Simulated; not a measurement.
# Collinear magnetic orders of NdSbTe, part 4 of 4

Does NdSbTe prefer parallel or opposed moments?

Plane-wave spin-polarised DFT; first run at PBE with U = 6 eV on Nd f; each input names its own settings.

So far, largest site moment (μB): step 2 (order 1, typed as ferro ++) 3.03; step 6 (order 5, typed as antiferro q=(0,0,1/2) +−−+) 3.03; step 7 (start 6: antiferro q=(0,0,1/2) +−+−) 3.04; step 8 (run 7 (antiferro +−)) 3.04; step 9 (order 8, typed as antiferro q=(1/2,1/2,0) +−+−) 3.04.

In doubt: a part-filled 4f shell, where there is one, can sit in one of many states (step 10), so energies may not be the lowest and differences between runs may mislead; couplings from runs with rigid moments are approximate, which bears on exchange couplings and what follows from them; derivatives with an open 4f shell can jump between states (in some of the runs), which bears on exchange couplings and what follows from them.

### Step 10. Start 9: ferro ++

Level of this step: PBE with U = 6 eV on Nd f; plane-wave spin-polarised DFT, collinear, default PAW files, self-consistent single point.

The same order again, its shells started from the orbital state of the lowest run.

File input.yaml:

```yaml
crystal:
  lattice:
    - [4.34256079, 0.0, 0.0]
    - [0.0, 4.34256079, 0.0]
    - [0.0, 0.0, 9.59876622]
  atoms:
    - { symbol: Nd, position: [0.0, 0.5, 0.72527875], spin: 3.0 }
    - { symbol: Nd, position: [0.5, 0.0, 0.27472125], spin: 3.0 }
    - { symbol: Sb, position: [0.0, 0.0, 0.0] }
    - { symbol: Sb, position: [0.5, 0.5, 0.0] }
    - { symbol: Te, position: [0.0, 0.5, 0.37531027] }
    - { symbol: Te, position: [0.5, 0.0, 0.62468973] }
magnetization:
  spin_polarized: true
kpoints:
  mp_grid: { grid: [6, 6, 4] }
hamiltonian:
  xc: pbe
  hubbard:
    occupation_matrices:
      a0_more:
        matrix:
          - [0.2272, 0.0, 0.0001, 0.0, -0.4062, 0.0001, 0.0]
          - [0.0, 0.5752, -0.3889, 0.0001, -0.0002, -0.2691, 0.1016]
          - [0.0001, -0.3889, 0.5751, 0.0, -0.0001, -0.1013, 0.2693]
          - [0.0, 0.0001, 0.0, 0.0092, 0.0, 0.0, -0.0001]
          - [-0.4062, -0.0002, -0.0001, 0.0, 0.7785, -0.0001, 0.0]
          - [0.0001, -0.2691, -0.1013, 0.0, -0.0001, 0.4331, -0.3898]
          - [0.0, 0.1016, 0.2693, -0.0001, 0.0, -0.3898, 0.4337]
      a0_less:
        matrix:
          - [0.0074, 0.0, 0.0, 0.0, 0.0004, 0.0, 0.0]
          - [0.0, 0.0066, 0.0005, 0.0, -0.0001, 0.0032, -0.0001]
          - [0.0, 0.0005, 0.0067, 0.0, 0.0, 0.0001, -0.0033]
          - [0.0, 0.0, 0.0, 0.0058, 0.0, 0.0, 0.0]
          - [0.0004, -0.0001, 0.0, 0.0, 0.0056, 0.0, 0.0]
          - [0.0, 0.0032, 0.0001, 0.0, 0.0, 0.0067, 0.0003]
          - [0.0, -0.0001, -0.0033, 0.0, 0.0, 0.0003, 0.0069]
      a1_more:
        matrix:
          - [0.2272, 0.0, 0.0001, 0.0, 0.4062, -0.0001, 0.0]
          - [0.0, 0.5752, 0.3889, -0.0001, -0.0002, -0.2691, -0.1016]
          - [0.0001, 0.3889, 0.5751, 0.0, 0.0001, 0.1013, 0.2693]
          - [0.0, -0.0001, 0.0, 0.0092, 0.0, 0.0, -0.0001]
          - [0.4062, -0.0002, 0.0001, 0.0, 0.7785, -0.0001, 0.0]
          - [-0.0001, -0.2691, 0.1013, 0.0, -0.0001, 0.4331, 0.3898]
          - [0.0, -0.1016, 0.2693, -0.0001, 0.0, 0.3898, 0.4337]
      a1_less:
        matrix:
          - [0.0074, 0.0, 0.0, 0.0, -0.0004, 0.0, 0.0]
          - [0.0, 0.0066, -0.0005, 0.0, -0.0001, 0.0032, 0.0001]
          - [0.0, -0.0005, 0.0067, 0.0, 0.0, -0.0001, -0.0033]
          - [0.0, 0.0, 0.0, 0.0058, 0.0, 0.0, 0.0]
          - [-0.0004, -0.0001, 0.0, 0.0, 0.0056, 0.0, 0.0]
          - [0.0, 0.0032, -0.0001, 0.0, 0.0, 0.0067, -0.0003]
          - [0.0, 0.0001, -0.0033, 0.0, 0.0, -0.0003, 0.0069]
    sites:
      - { site: 0, l: f, u_eff: 6.0, starting_ns: [{ spin: up, occupation_matrix: a0_more }, { spin: down, occupation_matrix: a0_less }] }
      - { site: 1, l: f, u_eff: 6.0, starting_ns: [{ spin: up, occupation_matrix: a1_more }, { spin: down, occupation_matrix: a1_less }] }
scf:
  occupations: { method: fermi_dirac, width: 0.05 }
  lower_state_search: "off"
checkpoint:
  write: ground.run
  compress: false
  write_wavefunctions: false
  write_every: 100000
```

Launch:

```sh
dft run input.yaml --threads 4 --pin off --max-ram 8192MiB --backend cpu --events-out ev --progress --plain --runs-dir out
```

Numbers of over 12 decimals in the logs are rounded to 6 here.

Output:

```text
[...]
Crystal: 6 atoms, lattice volume = 181.012 Å³
Basis set: ecut = 420 eV, 3529 PW (Γ)
Bands: 58, of which v1, the nominal top of the filled ones, is band 45 counted from 1 (44 counted from 0)
Symmetry: 2 space group operations
k-points: 56 of 144 (time reversal used)
[...]
Starting moments: Σ|m| = 6 μB on 2 of 6 sites
[...]
k-point 1 ↑: bands = [... 41 lower, 8.3124, 9.4037, 9.4037, 10.1753, 10.4868, 10.7874, 10.7875, 11.4607, ... 12 higher]
  k-point 2 ↑: bands = [... 41 lower, 8.8318, 9.3800, 9.3801, 9.8249, 10.1208, 10.7981, 10.7982, 11.6212, ... 12 higher]
  k-point 55 ↓: bands = [... 41 lower, 9.6199, 13.4731, 13.4731, 13.6719, 13.6719, 13.6932, 13.6932, 13.7362, ... 12 higher]
Occupation matrices written to <dir>
[key lines of the parts left out:]
SCF converged after 18 iterations (16 of them on 58 bands)
Magnetization: 6.0140 μB (48.0070 up, 41.9930 down)
Free energy (F): -41596.218312 eV
Fermi energy:    11.114517 eV
```

Wall time 76 s (4 threads of Arm Neoverse V2, shared host); peak memory 1.3 GiB; 4.9 min of CPU time.

The run ends ferromagnetic, with moments up to 3.03 μB.

It ends on the same state as the earlier run of this order.

### Step 11. Ranking

Lowest of the starts tried; no proof of the ground state. Ranking, by row:

```
                 typed order        final state  order kept  energy over the lowest (meV an atom)  energy (meV a magnetic atom)  largest moment (μB)  net moment (μB a cell)  atoms
  antiferro q=(0,1/2,0) +-+-  antiferromagnetic         yes                                     0                             0                3.045                       0     12
                antiferro +-  antiferromagnetic         yes                                 0.036                         0.107                3.044                       0      6
  antiferro q=(0,0,1/2) +-+-  antiferromagnetic         yes                                 0.047                         0.141                3.042                       0     12
antiferro q=(1/2,1/2,0) +-+-  antiferromagnetic         yes                                 0.267                         0.801                3.039                       0     12
  antiferro q=(0,0,1/2) +--+  antiferromagnetic         yes                                 0.788                         2.364                3.029                       0     12
                    ferro ++      ferromagnetic         yes                                 0.933                         2.798                3.025                   6.014      6
```

### Step 12. Against a Heisenberg model

Couplings from a run on the lowest state (rigid moments), the nearest shells, then any above a tenth of the largest J:

```
 pair  distance (Å)  mean J (meV)  range within the shell (meV)
Nd–Nd          4.34        -0.106                         0.035
Nd–Nd          5.30       -0.0209                             0
Nd–Nd          6.10        -0.198                         0.012
Nd–Nd          6.14        -0.140                          0.12
Nd–Nd          8.11      -0.00702                             0
Nd–Nd          8.66       -0.0410                             0
Nd–Nd          8.69        3.4e-4                             0
Nd–Nd          9.60       -5.1e-4                             0
Nd–Nd         10.18       -0.0210                             0
```

With E = −Σ J e·e over ordered pairs, summed pair by pair out to 11.40 Å, the orders cost (meV a magnetic atom):

```
                 typed order  self-consistent  from the couplings
  antiferro q=(0,1/2,0) +-+-              0.0                 0.0
                antiferro +-              0.1                 0.4
  antiferro q=(0,0,1/2) +-+-              0.1                 0.7
antiferro q=(1/2,1/2,0) +-+-              0.8                 0.7
  antiferro q=(0,0,1/2) +--+              2.4                 2.6
                    ferro ++              2.8                 3.1
```

### Step 13. Summary of results

```
lowest state found                : antiferromagnetic (typed antiferro q=(0,1/2,0) +−+−)
largest site moment in that state : 3.04 μB
net moment a cell in that state   : 0 μB
next state                        : antiferromagnetic, 0.107 meV a magnetic atom higher
```

In words: Of the runs that finished, the antiferromagnetic state from the start «antiferro q=(0,1/2,0) +−+−» lies lowest, with moments up to 3.04 μB, 0.11 meV a magnetic atom below the next, another antiferromagnetic state. The two lowest states lie so close that the mesh, the functional or spin–orbit coupling could swap them. The moments on Nd change by no more than 1 % between the orders, so they keep their size. The couplings rank the orders as the self-consistent runs do; the largest miss is 0.548 meV, on an order at 0.141 meV.

To bear in mind: Only free energies at a smearing of 0.05 eV are compared; with states at the Fermi level the differences shift at zero width. Only 6 distinct end states were reached, which is no proof of the ground state: further patterns and wavevectors are not in the ranking. Computed site moments are spin alone, inside a sphere; measured ones hold the orbital part as well. The cell is a computed entry of a database, at its computed volume; whether it is the phase that this substance takes at low temperature was not checked, so the results belong to this structure alone. The program's own search for lower states was off in the run that this rests on. Open f shells have many stationary orbital fillings and no spin–orbit coupling acts here, so the state need not be the lowest and spin-only moments miss the orbital part.

Calculation against experiment:

| quantity | measured | PBE with U = 6 eV on Nd f |
| --- | --- | --- |
| moment (Nd) (μB) | 1.7 | 3.04 (+79.1 %) |

Measured values from arxiv:2307.00838 (2023).

How well it matches: The moment is off by +79.1 %. No cell relaxation is part of this session.

[Logs and program files are shortened in this print: banners, set-up blocks, solver, clock and traceback lines can be left out without a mark of their own.]

[Logs are printed without paths, hosts, clocks, repeated set-up lines and the standing remarks that a program may print on its own settings, such as how far it seeks lower states.]

[Hosts, paths, dates, database ids (printed as entryN), source tags and the programs' standing remarks are cut or masked in the printed files.]

[Where a cell is said to come from a database of computed structures, the database is the Materials Project.]
